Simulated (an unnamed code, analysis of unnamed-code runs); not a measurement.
# MgSc2S4 (Fd-3m), nudged elastic band: V_S hop (3.5 Å) (q = +2), part 3 of 3

Wanted: path and barrier of a jump of S in MgSc2S4 (Fd-3m) at charge +2. The case: V_S hop (3.5 Å), in a cell of 112 host atoms with 1 S taken out.

unnamed code; plane-wave PAW DFT, PBEsol; nudged elastic band between two relaxed defect structures at fixed charge in a uniform background.

So far: Set-up; Relaxation of the start point, charge +2; Relaxation of the end point, charge +2.

### 4. Nudged elastic band, charge +2

3 movable images are laid between the ends on a pair-potential path, which keeps atoms from colliding in the first guess. Each image feels the true force across the path and a spring force along it. The highest image is set to climb to the top of the path.

This step: plane-wave PAW DFT, PBEsol; nudged elastic band between two relaxed defect structures at fixed charge in a uniform background.

qp2_c112k1s.neb/input.yaml

```yaml
crystal:
  lattice:
    - [0.0, 10.5807131, 10.5807131]
    - [10.5807131, 0.0, 10.5807131]
    - [10.5807131, 10.5807131, 0.0]
  atoms:
    - { symbol: Mg, position: [-0.00031298, -4.279e-05, 0.00055695] }
    - { symbol: Mg, position: [0.12054947, 0.12081691, 0.13466569] }
    - { symbol: Sc, position: [0.31228982, 0.31255301, 0.31312359] }
    - { symbol: Sc, position: [0.31198973, 0.31224138, 0.06361684] }
    - { symbol: Sc, position: [0.31227826, 0.06214507, 0.31317549] }
    - { symbol: Sc, position: [0.0618908, 0.31252798, 0.31318462] }
    - { symbol: S, position: [0.42524908, 0.19209488, 0.19071516] }
    - { symbol: S, position: [0.43286866, 0.43313474, 0.43742156] }
    - { symbol: S, position: [0.19950552, 0.431937, 0.43606958] }
    - { symbol: S, position: [0.19152175, 0.19176594, 0.42511291] }
    - { symbol: S, position: [0.19181341, 0.19206891, 0.19084668] }
    - { symbol: S, position: [0.43167477, 0.19976581, 0.4360776] }
    - { symbol: S, position: [0.43309506, 0.43334846, 0.19931605] }
    - { symbol: S, position: [0.19183744, 0.42550525, 0.19071424] }
    - { symbol: Mg, position: [0.00038509, 0.00063454, 0.4975028] }
    - { symbol: Mg, position: [0.12505168, 0.12529523, 0.62463491] }
    - { symbol: Sc, position: [0.29575996, 0.29600459, 0.83016468] }
    - { symbol: Sc, position: [0.31242421, 0.31269722, 0.56456258] }
    - { symbol: Sc, position: [0.31300344, 0.05879202, 0.81237943] }
    - { symbol: Sc, position: [0.05853537, 0.31326334, 0.81239007] }
    - { symbol: S, position: [0.42265837, 0.19283652, 0.69752795] }
    - { symbol: S, position: [0.43405763, 0.4342923, 0.92675836] }
    - { symbol: S, position: [0.20443404, 0.43426865, 0.92707415] }
    - { symbol: S, position: [0.18240956, 0.18266073, 0.93362953] }
    - { symbol: S, position: [0.19122945, 0.19149027, 0.69264578] }
    - { symbol: S, position: [0.43402033, 0.20467712, 0.92708713] }
    - { symbol: S, position: [0.19257168, 0.42291869, 0.69752773] }
    - { symbol: Mg, position: [0.00178711, 0.49953337, -0.00069952] }
    - { symbol: Mg, position: [0.12039097, 0.62408008, 0.13503177] }
    - { symbol: Sc, position: [0.31210046, 0.81244821, 0.31632658] }
    - { symbol: Sc, position: [0.31717573, 0.80967315, 0.06372027] }
    - { symbol: Sc, position: [0.31222581, 0.55925563, 0.31621506] }
    - { symbol: Sc, position: [0.06357601, 0.81242311, 0.31178751] }
    - { symbol: S, position: [0.43257798, 0.68407582, 0.19955029] }
    - { symbol: S, position: [0.43153056, 0.93268744, 0.43624805] }
    - { symbol: S, position: [0.1994368, 0.9326989, 0.43617823] }
    - { symbol: S, position: [0.19155043, 0.69109053, 0.42632013] }
    - { symbol: S, position: [0.19555356, 0.69045511, 0.19170709] }
    - { symbol: S, position: [0.43269339, 0.69675187, 0.43769202] }
    - { symbol: S, position: [0.43313405, 0.9342725, 0.19950078] }
    - { symbol: S, position: [0.1954837, 0.92259494, 0.19173136] }
    - { symbol: Mg, position: [0.00043476, 0.50167396, 0.49746391] }
    - { symbol: Mg, position: [0.12679881, 0.62391444, 0.62563707] }
    - { symbol: Sc, position: [0.31271497, 0.81617968, 0.81254495] }
    - { symbol: Sc, position: [0.3123121, 0.81055507, 0.56471203] }
    - { symbol: Sc, position: [0.29535943, 0.57845337, 0.83064443] }
    - { symbol: Sc, position: [0.05845914, 0.8159981, 0.81255792] }
    - { symbol: S, position: [0.42243969, 0.68724593, 0.69777749] }
    - { symbol: S, position: [0.43542698, 0.93251972, 0.93244314] }
    - { symbol: S, position: [0.20048398, 0.93141466, 0.93722239] }
    - { symbol: S, position: [0.18208524, 0.70163588, 0.93401966] }
    - { symbol: S, position: [0.19259761, 0.68710473, 0.69767428] }
    - { symbol: S, position: [0.43534934, 0.69975102, 0.93249489] }
    - { symbol: S, position: [0.43284763, 0.93501564, 0.6972313] }
    - { symbol: S, position: [0.19105088, 0.92495486, 0.69271328] }
    - { symbol: Mg, position: [0.49929579, 0.00201752, -0.00071144] }
    - { symbol: Mg, position: [0.62383257, 0.12063881, 0.13504639] }
    - { symbol: Sc, position: [0.81219876, 0.31233902, 0.31635029] }
    - { symbol: Sc, position: [0.80939204, 0.31747261, 0.06374333] }
    - { symbol: Sc, position: [0.81216626, 0.06383409, 0.31178416] }
    - { symbol: Sc, position: [0.55899807, 0.31246765, 0.31622609] }
    - { symbol: S, position: [0.92232884, 0.19575461, 0.19173743] }
    - { symbol: S, position: [0.93243966, 0.43177544, 0.4362612] }
    - { symbol: S, position: [0.69650544, 0.43294578, 0.43770642] }
    - { symbol: S, position: [0.69083813, 0.19179471, 0.42632597] }
    - { symbol: S, position: [0.69019401, 0.19582994, 0.19170343] }
    - { symbol: S, position: [0.93244132, 0.19968666, 0.43619585] }
    - { symbol: S, position: [0.93402081, 0.43338283, 0.19951224] }
    - { symbol: S, position: [0.68379312, 0.43285421, 0.19959773] }
    - { symbol: Mg, position: [0.50141937, 0.00068446, 0.49746692] }
    - { symbol: Mg, position: [0.62365593, 0.12707125, 0.6256414] }
    - { symbol: Sc, position: [0.81592272, 0.31297092, 0.81255971] }
    - { symbol: Sc, position: [0.81030346, 0.31256133, 0.56473791] }
    - { symbol: Sc, position: [0.81576071, 0.05870164, 0.81256429] }
    - { symbol: Sc, position: [0.57820603, 0.29558665, 0.83067379] }
    - { symbol: S, position: [0.92470925, 0.19129761, 0.69273076] }
    - { symbol: S, position: [0.93226609, 0.43569403, 0.9324478] }
    - { symbol: S, position: [0.69948652, 0.43561739, 0.93249893] }
    - { symbol: S, position: [0.70141195, 0.18231772, 0.93402978] }
    - { symbol: S, position: [0.68685805, 0.19283547, 0.69769651] }
    - { symbol: S, position: [0.93114576, 0.20075804, 0.93724785] }
    - { symbol: S, position: [0.93476463, 0.43310558, 0.69722984] }
    - { symbol: S, position: [0.6869963, 0.42268455, 0.69779827] }
    - { symbol: Mg, position: [0.49930297, 0.49956613, -0.0009101] }
    - { symbol: Mg, position: [0.63093392, 0.63123011, 0.10664855] }
    - { symbol: Sc, position: [0.81209808, 0.81236123, 0.3118347] }
    - { symbol: Sc, position: [0.80926696, 0.8095035, 0.06380706] }
    - { symbol: Sc, position: [0.81220203, 0.55920294, 0.31646925] }
    - { symbol: Sc, position: [0.55895453, 0.81244899, 0.31645424] }
    - { symbol: S, position: [0.92223394, 0.69030144, 0.19175601] }
    - { symbol: S, position: [0.93435899, 0.93461501, 0.43100424] }
    - { symbol: S, position: [0.69988427, 0.93464614, 0.43101904] }
    - { symbol: S, position: [0.69080657, 0.69106917, 0.42650511] }
    - { symbol: S, position: [0.68352294, 0.68376159, 0.19998058] }
    - { symbol: S, position: [0.93438812, 0.70014474, 0.43101477] }
    - { symbol: S, position: [0.93341078, 0.9336665, 0.19936764] }
    - { symbol: S, position: [0.69004665, 0.92248426, 0.19174535] }
    - { symbol: Mg, position: [0.54656468, 0.54678152, 0.36038207] }
    - { symbol: Mg, position: [0.62347675, 0.62371923, 0.62587158] }
    - { symbol: Sc, position: [0.81418137, 0.81443508, 0.80760173] }
    - { symbol: Sc, position: [0.81344054, 0.81369774, 0.55930307] }
    - { symbol: Sc, position: [0.81424091, 0.56385901, 0.80753618] }
    - { symbol: Sc, position: [0.56360867, 0.81449264, 0.80753299] }
    - { symbol: S, position: [0.92722981, 0.69251189, 0.68780616] }
    - { symbol: S, position: [0.9309087, 0.93114073, 0.93725462] }
    - { symbol: S, position: [0.6994694, 0.93243638, 0.9325373] }
    - { symbol: S, position: [0.69474242, 0.69500227, 0.91520176] }
    - { symbol: S, position: [0.69228847, 0.69253857, 0.68787129] }
    - { symbol: S, position: [0.93218516, 0.69971401, 0.93253568] }
    - { symbol: S, position: [0.93473245, 0.93497837, 0.69730427] }
    - { symbol: S, position: [0.69225329, 0.92748252, 0.68781326] }
total_charge: 2
basis:
  ecutwfc: 420
  xc_grid: 2
hamiltonian:
  xc: pbesol
kpoints:
  mp_grid: { grid: [1, 1, 1], shift: [0.25, 0.25, 0.25] }
scf:
  occupations: { method: fixed }
  max_iter: 100
output:
  forces: true
neb:
  images: 3
  f_tol: 0.04
  climbing: true
  initial_path: idpp
  max_iterations: 45
  order_check: false
  final_atoms:
    - { symbol: Mg, position: [-0.00295399, 0.00077648, 0.00160566] }
    - { symbol: Mg, position: [0.125209, 0.12726663, 0.12377805] }
[... 1 atom line left out ...]
    - { symbol: Sc, position: [0.33037242, 0.29578379, 0.07808912] }
[... 12 atom lines left out ...]
    - { symbol: Sc, position: [0.33000213, 0.29609075, 0.79585463] }
[... 3 atom lines left out ...]
    - { symbol: S, position: [0.43336496, 0.18274715, 0.68253259] }
    - { symbol: S, position: [0.42653462, 0.43438032, 0.93411434] }
    - { symbol: S, position: [0.42679832, 0.43432791, 0.70455179] }
[... 2 atom lines left out ...]
    - { symbol: S, position: [0.42684256, 0.20473244, 0.93409087] }
    - { symbol: S, position: [0.19725991, 0.42294744, 0.6926819] }
    - { symbol: Mg, position: [-0.14019686, 0.54695888, 0.04674567] }
[... 14 atom lines left out ...]
    - { symbol: Mg, position: [0.12520477, 0.62396032, 0.62706115] }
[... 2 atom lines left out ...]
    - { symbol: Sc, position: [0.3304324, 0.57839042, 0.79547309] }
[... 5 atom lines left out ...]
    - { symbol: S, position: [0.1973863, 0.68720619, 0.69268291] }
[... 22 atom lines left out ...]
    - { symbol: Sc, position: [0.56350172, 0.3122661, 0.81202542] }
[... 35 atom lines left out ...]
    - { symbol: S, position: [0.69134217, 0.9226893, 0.69563642] }
```

The run is started by

```bash
> dft run input.yaml --threads 32 --pin off --max-ram 84787MiB --backend cuda --events-out ev --progress --plain --runs-dir out --max-vram 78GiB
```

Numbers of over 12 decimals in the logs are rounded to 6 here.

The program printed:

```text
[...]
Warning: neb: disabling space-group detection — the band's intermediate images generally break the endpoint symmetry, so the full k-mesh is solved, and no spatial operation symmetrises the density, except that a semilocal band can use its path's symmetry [...]
[...]
parallel-image band execution: 3 concurrent image workers
NEB image 0
[...]
Crystal: 111 atoms, lattice volume = 2369.053 Å³
Basis set: ecut = 420 eV, 45911 PW (Γ), exchange–correlation on 216×216×216 points (8 copies of the dense FFT grid, shifted against one another)
Bands: 555, of which v1, the nominal top of the filled ones, is band 444 counted from 1 (443 counted from 0)
Symmetry: 1 space group operations
k-points: 1
[...]
SCF iter   1: F=—  HF=-154120.110052 eV  |F-HF|=—  |Δ(HF+E_count)|=         —  Δρ=5.61e-3  dr2=1.57e0  ethr=1.77e-3  ⟨swp⟩=5.0  Hψ=1766  notcnv=0  defer=108
[...]
SCF iter   2: F=—  HF=-154119.773803 eV  |F-HF|=—  |Δ(HF+E_count)|=   3.36e-1  Δρ=1.74e-3  dr2=8.13e-2  ethr=1.76e-4  ⟨swp⟩=2.0  Hψ=778  notcnv=0  defer=108
[...]
SCF iter  10: F=-154119.766850 eV  HF=-154119.766850 eV  |F-HF|=1.60e-8  |Δ(HF+E_count)|=   9.55e-8  Δρ=1.32e-6  dr2=9.40e-8  ethr=1.13e-11  ⟨swp⟩=2.0  Hψ=1785  notcnv=0
SCF 1 converged in 10 iterations: F = -154119.766850 eV  dr2 = 9.40e-8
[...]
NSCF: frozen V_eff on 1 k-points
NEB image 4
[...]
SCF 2 converged in 10 iterations: F = -154119.766990 eV  dr2 = 9.15e-8
[...]
NEB end point (image 0): max|allowed force component| = 1.118e-2 eV/Å (the criterion of neb.relax_end_points is 1.000e-2)
NEB end point (image 4): max|allowed force component| = 1.055e-2 eV/Å (the criterion of neb.relax_end_points is 1.000e-2)
NEB image 1
[...]
SCF 3 converged in 11 iterations: F = -154118.337328 eV  dr2 = 1.30e-8
NEB image 2
[...]
SCF 4 converged in 10 iterations: F = -154117.345348 eV  dr2 = 2.20e-8
[...]
SCF 6 converged in 10 iterations: F = -154118.739403 eV  dr2 = 4.56e-8
[...]
SCF 8 converged in 10 iterations: F = -154118.740432 eV  dr2 = 4.46e-8
[...]
SCF 10 converged in 8 iterations: F = -154117.971307 eV  dr2 = 6.43e-8
[...]
SCF 12 converged in 9 iterations: F = -154118.827704 eV  dr2 = 1.79e-8
[...]
SCF 14 converged in 9 iterations: F = -154118.830104 eV  dr2 = 1.76e-8
[...]
SCF 16 converged in 9 iterations: F = -154118.113231 eV  dr2 = 3.59e-8
[...]
SCF 18 converged in 9 iterations: F = -154118.808774 eV  dr2 = 2.96e-8
[...]
SCF 20 converged in 9 iterations: F = -154118.810014 eV  dr2 = 2.94e-8
[...]
SCF 22 converged in 9 iterations: F = -154118.168224 eV  dr2 = 2.43e-8
[...]
SCF 24 converged in 9 iterations: F = -154118.834897 eV  dr2 = 6.61e-8
[...]
SCF 26 converged in 9 iterations: F = -154118.834610 eV  dr2 = 6.60e-8
[...]
SCF 28 converged in 9 iterations: F = -154118.236947 eV  dr2 = 8.16e-8
[...]
SCF 30 converged in 9 iterations: F = -154118.961531 eV  dr2 = 2.77e-8
[...]
SCF 32 converged in 9 iterations: F = -154118.960958 eV  dr2 = 2.78e-8
[...]
SCF 34 converged in 6 iterations: F = -154118.242240 eV  dr2 = 2.49e-8
[...]
SCF 36 converged in 8 iterations: F = -154119.025660 eV  dr2 = 2.69e-8
[...]
SCF 38 converged in 8 iterations: F = -154119.026135 eV  dr2 = 2.61e-8
[...]
SCF 40 converged in 6 iterations: F = -154118.242997 eV  dr2 = 6.31e-8
[...]
SCF converged after 6 iterations
[...]
- { symbol: S, position: [0.441243, 0.930171, 0.699155] }
    - { symbol: S, position: [0.192767, 0.928834, 0.693013] }
    - { symbol: Mg, position: [0.506424, -0.014269, 0.006669] }
    - { symbol: Mg, position: [0.625810, 0.124069, 0.126050] }
    - { symbol: Sc, position: [0.813446, 0.313427, 0.313688] }
    - { symbol: Sc, position: [0.813776, 0.313352, 0.059779] }
    - { symbol: Sc, position: [0.811102, 0.064084, 0.311349] }
    - { symbol: Sc, position: [0.559535, 0.313353, 0.314018] }
    - { symbol: S, position: [0.923031, 0.194213, 0.191264] }
    - { symbol: S, position: [0.932842, 0.432288, 0.433083] }
    - { symbol: S, position: [0.695823, 0.435095, 0.434125] }
    - { symbol: S, position: [0.691019, 0.194215, 0.423275] }
    - { symbol: S, position: [0.689822, 0.195979, 0.190066] }
    - { symbol: S, position: [0.932760, 0.201723, 0.433002] }
    - { symbol: S, position: [0.933881, 0.435096, 0.196065] }
    - { symbol: S, position: [0.689283, 0.438523, 0.189522] }
    - { symbol: Mg, position: [0.501542, 0.000272, 0.498008] }
    - { symbol: Mg, position: [0.632239, 0.121936, 0.622170] }
    - { symbol: Sc, position: [0.807473, 0.314236, 0.812419] }
    - { symbol: Sc, position: [0.807012, 0.314781, 0.563230] }
    - { symbol: Sc, position: [0.807276, 0.065882, 0.812464] }
    - { symbol: Sc, position: [0.550551, 0.313474, 0.822790] }
    - { symbol: S, position: [0.920667, 0.194016, 0.691120] }
    - { symbol: S, position: [0.939350, 0.429850, 0.932377] }
    - { symbol: S, position: [0.703612, 0.436524, 0.930489] }
    - { symbol: S, position: [0.684653, 0.194442, 0.926336] }
    - { symbol: S, position: [0.681211, 0.198583, 0.694594] }
    - { symbol: S, position: [0.929445, 0.199751, 0.933536] }
    - { symbol: S, position: [0.936613, 0.427811, 0.697437] }
    - { symbol: S, position: [0.681427, 0.425576, 0.694523] }
    - { symbol: Mg, position: [0.506485, 0.501510, 0.006730] }
    - { symbol: Mg, position: [0.609963, 0.639977, 0.110221] }
    - { symbol: Sc, position: [0.811210, 0.813472, 0.311456] }
    - { symbol: Sc, position: [0.813902, 0.813062, 0.059895] }
    - { symbol: Sc, position: [0.813599, 0.559401, 0.313840] }
    - { symbol: Sc, position: [0.559652, 0.813063, 0.314143] }
    - { symbol: S, position: [0.923160, 0.691435, 0.191385] }
    - { symbol: S, position: [0.932151, 0.935805, 0.432399] }
    - { symbol: S, position: [0.700207, 0.933145, 0.433659] }
    - { symbol: S, position: [0.691140, 0.691434, 0.423403] }
    - { symbol: S, position: [0.689472, 0.682429, 0.189709] }
    - { symbol: S, position: [0.932274, 0.699637, 0.432522] }
    - { symbol: S, position: [0.933412, 0.933145, 0.200454] }
    - { symbol: S, position: [0.689889, 0.924136, 0.190133] }
    - { symbol: Mg, position: [0.539765, 0.545678, 0.369044] }
    - { symbol: Mg, position: [0.632312, 0.623615, 0.622298] }
    - { symbol: Sc, position: [0.824035, 0.812860, 0.805425] }
    - { symbol: Sc, position: [0.815229, 0.811724, 0.561482] }
    - { symbol: Sc, position: [0.824115, 0.557716, 0.805345] }
    - { symbol: Sc, position: [0.568784, 0.808824, 0.813638] }
    - { symbol: S, position: [0.933681, 0.689726, 0.686960] }
    - { symbol: S, position: [0.929383, 0.937479, 0.933399] }
    - { symbol: S, position: [0.703663, 0.929085, 0.930820] }
    - { symbol: S, position: [0.709367, 0.684275, 0.922062] }
    - { symbol: S, position: [0.695986, 0.689203, 0.692442] }
    - { symbol: S, position: [0.939544, 0.698377, 0.932394] }
    - { symbol: S, position: [0.936627, 0.938157, 0.697441] }
    - { symbol: S, position: [0.695986, 0.922557, 0.692443] }
```

Wall time 35 s (1 × NVIDIA GB200 with 32 threads of Arm Neoverse V2, shared host); peak memory 3.6 GiB.

Reading the cycles: dr2 is the Hartree energy of the density residual (eV), the measure of convergence; HF is the Harris–Foulkes estimate of the energy, which meets the free energy F at convergence.

The path, image by image:

```tsv
image	path (Å)	energy (eV)	S23: x, y, z (Å)
0	0.000	0.0000	14.404, 11.972, 6.758
1	1.651	0.7486	14.178, 11.972, 6.986
2	3.302	1.5239	13.232, 12.304, 7.940
3	4.955	0.7472	12.277, 11.970, 8.887
4	6.608	-0.0001	12.050, 11.970, 9.111
```

Numbers from this step:

```
free energy      : -154118.2430 eV
barrier forward  : 1.524 eV
barrier backward : 1.524 eV
end less start   : -1.40e-4 eV
hop length       : 3.329 Å
```

Track of the atom that was set to move:

```tsv
image	x (Å)	y (Å)	z (Å)	nearest neighbour	distance (Å)
0	14.4	11.97	6.758	Mg	2.477
1	14.18	11.97	6.986	Sc	2.441
2	13.23	12.3	7.94	Sc	2.376
3	12.28	11.97	8.887	Sc	2.442
4	12.05	11.97	9.111	Mg	2.478
```

The band met its tolerance of 0.04 eV/Å after 13 iterations, with image 2 on top (the start counts as 0). S23, which moves farthest between the ends, has 1 Mg at 2.48 Å and 3 Sc at 2.54 to 2.59 Å nearest at the start and 2 Sc at 2.38 Å at the top. In at least one step between neighbouring images a covalent bond changes partner or an atom goes far. The images sample such a step coarsely, so the top may lie higher.

### 5. What came out

```
barrier forward                         : 1.52 eV (in doubt, see below)
barrier backward                        : 1.52 eV
end less start                          : 0.00 eV
hop length                              : 3.33 Å
band iterations, as the log counts them : 13
```

In words: The top of the band lies 1.52 eV above the start and 1.52 eV above the end, which are alike in energy and neighbours. In at least one step between neighbouring images a covalent bond changes partner or an atom goes far. The images sample such a step coarsely, so the top may lie higher. The order of the top as a saddle was not checked for all atoms, so a bent path could be lower. No image-charge correction is applied; it largely cancels along a path if the charge stays localised alike. Keep in mind: one k-point off the zone centre stands for the whole zone.

[Logs are printed without paths, hosts, clocks, repeated set-up lines and the standing remarks that a program may print on its own settings, such as how far it seeks lower states.]

[Hosts, paths, dates, database ids (printed as entryN), source tags and the programs' standing remarks are cut or masked in the printed files.]
